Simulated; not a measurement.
# PbSe (Clausthalite): optical spectrum from first principles, part 2 of 2

Aim: the dielectric function of PbSe (Clausthalite), and the optical constants that follow from it.

DFT, PBE, plane-wave PAW, default files, scalar-relativistic, independent-particle optical response without local fields.

So far. Step 2 (Ground state and bands): There is a gap, 0.29 eV on the path, so no carriers' term is needed. The cell is left with a pressure of 2.4 GPa, as it stands unrelaxed at this level.

### 3. Spectrum

With the density converged, the vertical transitions are summed over the zone.

This step: DFT, PBE, plane-wave PAW, default files, scalar-relativistic, independent-particle optical response without local fields.

The input, input.yaml:

```yaml
crystal:
  lattice:
    - [0.0, 3.06065, 3.06065]
    - [3.06065, 0.0, 3.06065]
    - [3.06065, 3.06065, 0.0]
  atoms:
    - { symbol: Pb, position: [0.0, 0.0, 0.0] }
    - { symbol: Se, position: [0.5, 0.5, 0.5] }
kpoints:
  mp_grid: { grid: [6, 6, 6] }
scf:
  occupations: { method: gaussian, width: 0.02 }
hamiltonian:
  xc: pbe
  pseudopotentials: { kind: paw }
output:
  optics:
    e_range: [0, 22]
    de: 0.05
    sigma: 0.1
    nscf_kmesh: { grid: [10, 10, 10] }
    bands: { spectra_wanted_up_to: 22 }
```

On the command line:

```bash
$ dft run input.yaml --threads 4 --pin off --max-ram 8192MiB --backend cpu --events-out ev --progress --plain --runs-dir out
```

Numbers of over 12 decimals in the logs are rounded to 6 here.

Output:

```text
[...]
Crystal: 2 atoms, lattice volume = 57.342 Å³
Basis set: ecut = 420 eV, 1139 PW (Γ)
Bands: 19, of which v1, the nominal top of the filled ones, is band 15 counted from 1 (14 counted from 0)
Symmetry: 48 space group operations
[...]
k-points: 16 of 216
[...]
SCF iter   1: F=—  HF=-17376.606728 eV  |F-HF|=—  |Δ(HF+E_count)|=         —  Δρ=5.33e-4  dr2=1.50e-4  ethr=1.77e-3  ⟨swp⟩=6.2  Hψ=1462  notcnv=0
[...]
SCF iter  10: F=-17376.605996 eV  HF=-17376.605996 eV  |F-HF|=7.28e-12  |Δ(HF+E_count)|=  5.82e-11  Δρ=6.69e-9  dr2=3.51e-14  ethr=1.00e-12  ⟨swp⟩=1.5  Hψ=1017  notcnv=0
SCF 1 converged in 10 iterations: F = -17376.605996 eV  dr2 = 3.51e-14
[...]
NSCF: frozen V_eff on 47 k-points
[...]
output.optics: what the bands over the 49 summed would add to eps1, eps2 and the energy-loss function is held between a lower and an upper bound (6 Lanczos steps). eps1, eps2 and their loss function (loss_summed_bands) are given on every row as the summed bands alone make them. Along an axis, on a row where the two bounds hold the loss function to about 1 % of the greater of itself and 0.5 % of |1/eps|, its cell (loss_completed) is given, with the completed eps1 and eps2 that it is formed of (a cell that is left empty reads nan in the table and null in the record). The two bounds hold it so along every axis on all 441 rows up to 22.000 eV. [rest of the remark cut]
SCF converged after 10 iterations
Free energy (F): -17376.605996 eV
[...]
Internal energy: -17376.605996 eV  (E = F + TS)
E sigma→0 (E₀):  -17376.605996 eV
Fermi energy:    9.175880 eV
[...]
--- Band table (eV; the first three rows and the last of 16) ---
  k-point 0: bands = [... 11 lower, 2.7323, 7.1455, 7.1455, 7.1455, 13.7415, 13.7415, 13.7415, 15.5503]
  k-point 1: bands = [... 11 lower, 2.0739, 7.2183, 7.2183, 7.5988, 12.1615, 12.6904, 12.6904, 15.3522]
  k-point 2: bands = [... 11 lower, 0.8664, 7.4148, 7.4148, 8.3569, 10.3728, 11.3106, 11.3106, 16.1187]
  k-point 15: bands = [... 11 lower, 1.1596, 4.3990, 5.2502, 7.3925, 11.9840, 13.4052, 14.5164, 15.5846]
```

Elapsed: 9.6 s, on 4 threads of Arm Neoverse V1, shared host; peak memory 0.81 GiB; 35 s of CPU time.

Read-outs, printed or worked out from the files:

| Item | Value |
| --- | --- |
| electronic dielectric constant ε∞, mean over x, y and z (by symmetry where fewer were run) | 22.89 |
| absorption onset, first axis (α over 10⁴ cm⁻¹, or the direct gap if that lies higher) | 0.5418 eV |
| main peak of Im epsilon, first axis | 2.546 eV |
| centre of weight of the strongest loss peak in the window | 14.91 eV |
| photocurrent from vertical transitions in a film 500 nm thick on a perfect mirror (two passes), AM1.5G, no front reflection, all carriers collected | 64.36 mA/cm² |
| least direct gap on the mesh | 0.2874 eV |
| bands summed | 49 |
| spectra valid up to | 33.24 eV |
| program's estimate of the k-sum error in Im epsilon | 0.29 % |
| electrons in the f-sum | 20.84 |

Im ε, any direction against photon energy; read off at these points:

```
photon energy (eV)  Im ε, any direction
               0.0                    0
               0.5                 1.66
               1.0                 4.33
               1.5                 10.9
               2.0                 24.7
               2.5                 52.2
               3.0                 24.0
               3.5                 14.7
               4.0                 8.16
               4.5                 4.95
               5.0                 3.42
               5.5                 2.80
               6.0                 2.46
               6.5                 2.69
               7.0                 4.20
               7.5                 2.92
               8.0                 4.76
               8.5                 2.94
               9.0                 2.13
               9.5                 2.17
              10.0                 2.15
              10.5                 1.75
              11.0                 1.56
              11.5                 1.35
              12.0                 1.15
              12.5                0.947
              13.0                0.831
              13.5                0.613
              14.0                0.448
              14.5                0.390
              15.0                0.348
              15.5                0.312
              16.0                0.333
              16.5                0.325
              17.0                0.319
              17.5                0.317
              18.0                0.507
              18.5                0.649
              19.0                0.650
              19.5                0.507
              20.0                0.464
              20.5                0.451
              21.0                0.691
              21.5                0.387
              22.0                0.291
```

Re ε, any direction against photon energy:

photon energy (eV), Re ε, any direction and a bar from the least value:
```
        0       22.9 #######################
        1       26.6 #########################
        2       34.2 ##############################
        3      -15.0 
        4       -9.1 ####
        5       -4.3 #######
        6       -1.5 ########
        7       -0.8 #########
        8       -1.0 #########
        9       -0.9 #########
       10       -1.1 ########
       11       -0.8 #########
       12       -0.7 #########
       13       -0.5 #########
       14       -0.2 #########
       15        0.1 #########
       16        0.3 #########
       17        0.5 #########
       18        0.8 ##########
       19        0.5 #########
       20        0.5 #########
       21        0.6 ##########
       22        0.5 #########
```

Values under 1 per cm are given as 1. Absorption coefficient, any direction against photon energy:

| photon energy (eV) | absorption coefficient, any direction (1/cm) |
| --- | --- |
| 0.00 | 1 |
| 1.00 | 42434 |
| 2.00 | 4.1e5 |
| 3.00 | 1.4e6 |
| 4.00 | 1.3e6 |
| 5.00 | 1.1e6 |
| 6.00 | 9.0e5 |
| 7.00 | 1.1e6 |
| 8.00 | 1.4e6 |
| 9.00 | 1.2e6 |
| 10.00 | 1.3e6 |
| 11.00 | 1.3e6 |
| 12.00 | 1.2e6 |
| 13.00 | 1.1e6 |
| 14.00 | 8.7e5 |
| 15.00 | 5.7e5 |
| 16.00 | 4.3e5 |
| 17.00 | 3.8e5 |
| 18.00 | 5.0e5 |
| 19.00 | 7.7e5 |
| 20.00 | 6.0e5 |
| 21.00 | 8.3e5 |
| 22.00 | 4.4e5 |

The refractive index n and extinction k by photon energy:

| photon energy (eV) | n | k |
| --- | --- | --- |
| 0.0 | 4.78 | 0 |
| 0.5 | 4.91 | 0.169 |
| 1.0 | 5.17 | 0.419 |
| 1.5 | 5.61 | 0.969 |
| 2.0 | 6.18 | 2.00 |
| 2.5 | 5.73 | 4.56 |
| 3.0 | 2.58 | 4.65 |
| 3.5 | 1.92 | 3.82 |
| 4.0 | 1.25 | 3.27 |
| 4.5 | 0.922 | 2.68 |
| 5.0 | 0.775 | 2.20 |
| 5.5 | 0.800 | 1.75 |
| 6.0 | 0.833 | 1.48 |
| 6.5 | 1.11 | 1.22 |
| 7.0 | 1.32 | 1.60 |
| 7.5 | 1.30 | 1.13 |
| 8.0 | 1.40 | 1.70 |
| 8.5 | 0.945 | 1.55 |
| 9.0 | 0.838 | 1.27 |
| 9.5 | 0.822 | 1.32 |
| 10.0 | 0.808 | 1.33 |
| 10.5 | 0.716 | 1.23 |
| 11.0 | 0.686 | 1.14 |
| 11.5 | 0.623 | 1.08 |
| 12.0 | 0.577 | 0.995 |
| 12.5 | 0.501 | 0.945 |
| 13.0 | 0.477 | 0.871 |
| 13.5 | 0.383 | 0.801 |
| 14.0 | 0.367 | 0.610 |
| 14.5 | 0.401 | 0.487 |
| 15.0 | 0.463 | 0.376 |
| 15.5 | 0.546 | 0.285 |
| 16.0 | 0.628 | 0.265 |
| 16.5 | 0.689 | 0.236 |
| 17.0 | 0.730 | 0.219 |
| 17.5 | 0.849 | 0.187 |
| 18.0 | 0.917 | 0.277 |
| 18.5 | 0.901 | 0.360 |
| 19.0 | 0.810 | 0.401 |
| 19.5 | 0.771 | 0.329 |
| 20.0 | 0.790 | 0.294 |
| 20.5 | 0.829 | 0.272 |
| 21.0 | 0.891 | 0.388 |
| 21.5 | 0.657 | 0.294 |
| 22.0 | 0.737 | 0.198 |

The loss function −Im 1/ε at q → 0, any direction has structure finer than the step of the table below, so its rows give means over 0.5 eV, whole bins alone (the curve runs from 0 to 22 eV). Peaks (eV: height): 14.80: 2.79, 19.25: 1.05, 21.45: 1.46.

Table of loss function −Im 1/ε at q → 0, any direction by energy loss; means over each step:

```
energy loss (eV)  loss function −Im 1/ε at q → 0, any direction
             0.5                                        0.00269
             1.0                                        0.00599
             1.5                                         0.0101
             2.0                                         0.0139
             2.5                                         0.0185
             3.0                                         0.0304
             3.5                                         0.0437
             4.0                                         0.0548
             4.5                                         0.0769
             5.0                                          0.117
             5.5                                          0.198
             6.0                                          0.298
             6.5                                          0.361
             7.0                                          0.275
             7.5                                          0.331
             8.0                                          0.217
             8.5                                          0.268
             9.0                                          0.362
             9.5                                          0.370
            10.0                                          0.384
            10.5                                          0.436
            11.0                                          0.498
            11.5                                          0.552
            12.0                                          0.642
            12.5                                          0.721
            13.0                                          0.866
            13.5                                           1.05
            14.0                                           1.74
            14.5                                           2.46
            15.0                                           2.74
            15.5                                           2.18
            16.0                                           1.55
            16.5                                           1.17
            17.0                                          0.911
            17.5                                          0.587
            18.0                                          0.607
            18.5                                          0.745
            19.0                                          0.970
            19.5                                           1.02
            20.0                                          0.920
            20.5                                          0.793
            21.0                                          0.882
            21.5                                           1.32
```

From ε follow the optical constants at some laser and lamp lines:

```
wavelength (nm)     n      k  R (%)     1/α
           1064  5.30  0.548   47.0  154 nm
            633  6.14  1.862   54.9   27 nm
            532  6.20  3.520   61.4   12 nm
            405  2.42  4.476   69.5  7.2 nm
            365  2.05  3.885   66.4  7.5 nm
            308  1.23  3.238   68.2  7.6 nm
            193  1.05  1.227   26.5   13 nm
```

In reflection the computed colour is faintly blue: x = 0.295, y = 0.312, luminous reflectivity 60 %.

The f-sum over the summed bands holds 20.8 of the cell's 30 electrons outside the frozen cores, 22 of which lie in bands more than 12 eV below the Fermi level, whose transitions come at higher energies. Up to 22 eV the strength has a mean oscillator energy of 3.5 eV, well above the main peak, so higher transitions carry much of it.

### 4. What came out

| Quantity | Value |
| --- | --- |
| gap on the path | 0.288 eV |
| least direct gap on the path | 0.288 eV |
| electronic dielectric constant ε∞, mean over x, y and z (by symmetry where fewer were run) (independent particles) | 22.9 |
| absorption onset, first axis (α over 10⁴ cm⁻¹, or the direct gap if that lies higher) | 0.542 eV |
| main peak of Im epsilon, first axis | 2.55 eV |
| centre of weight of the strongest loss peak in the window, first axis | 14.9 eV |
| photocurrent from vertical transitions in a film 500 nm thick on a perfect mirror (two passes), AM1.5G, no front reflection, all carriers collected | 64.4 mA/cm² |

What this shows: At this level (PBE, independent particles) PbSe has ε∞ = 22.9 and n = 5.05 at 1550 nm; absorption sets in near 0.5 eV, and Im ε peaks at 2.5 eV. The gap on the path is direct, 0.29 eV. The absorption coefficient passes 10⁴ cm⁻¹ at 0.54 eV, in the infrared, so it absorbs across the visible. The strongest loss structure up to 22 eV has its centre of weight at 14.9 eV; a free-electron gas of the 20.8 electrons in the f-sum would put its plasmon at 22.4 eV. Distinct maxima of Im ε, read by a parabola through the highest points, lie at 2.55 eV (53) and 7.98 eV (4.8). The f-sum over the summed bands holds 20.8 of the cell's 30 electrons outside the frozen cores, 22 of which lie in bands more than 12 eV below the Fermi level, whose transitions come at higher energies. Up to 22 eV the strength has a mean oscillator energy of 3.5 eV, well above the main peak, so higher transitions carry much of it. In reflection the computed colour is faintly blue: x = 0.295, y = 0.312, luminous reflectivity 60 %. Excitons and phonon-assisted transitions are missing, and so are local fields; PBE gaps are as a rule too small, which pulls the onset down and ε∞ up, while the missing spin-orbit coupling works the other way with such heavy atoms. In the base run ε includes the program's bounded estimate of what the bands above those summed add. Spin-orbit coupling is left out although heavy atoms are present.

Comparison with the measured values:

| quantity | measured | PBE |
| --- | --- | --- |
| band gap (least gap) (eV) | 0.24 | 0.29 (+0.05 eV) |

Measured values from pmc:9296461 (2022).

**Verdict.** The band gap is off by +0.05 eV. An optical gap can lie under the band gap by the exciton's binding. Spin-orbit coupling, left out here, can change the gap with such heavy elements. Zero-point and thermal motion shift the measured gap. No cell relaxation is part of this session.

[Logs are printed without paths, hosts, clocks, repeated set-up lines and the standing remarks that a program may print on its own settings, such as how far it seeks lower states.]

[Hosts, paths, dates, database ids (printed as entryN), source tags and the programs' standing remarks are cut or masked in the printed files.]
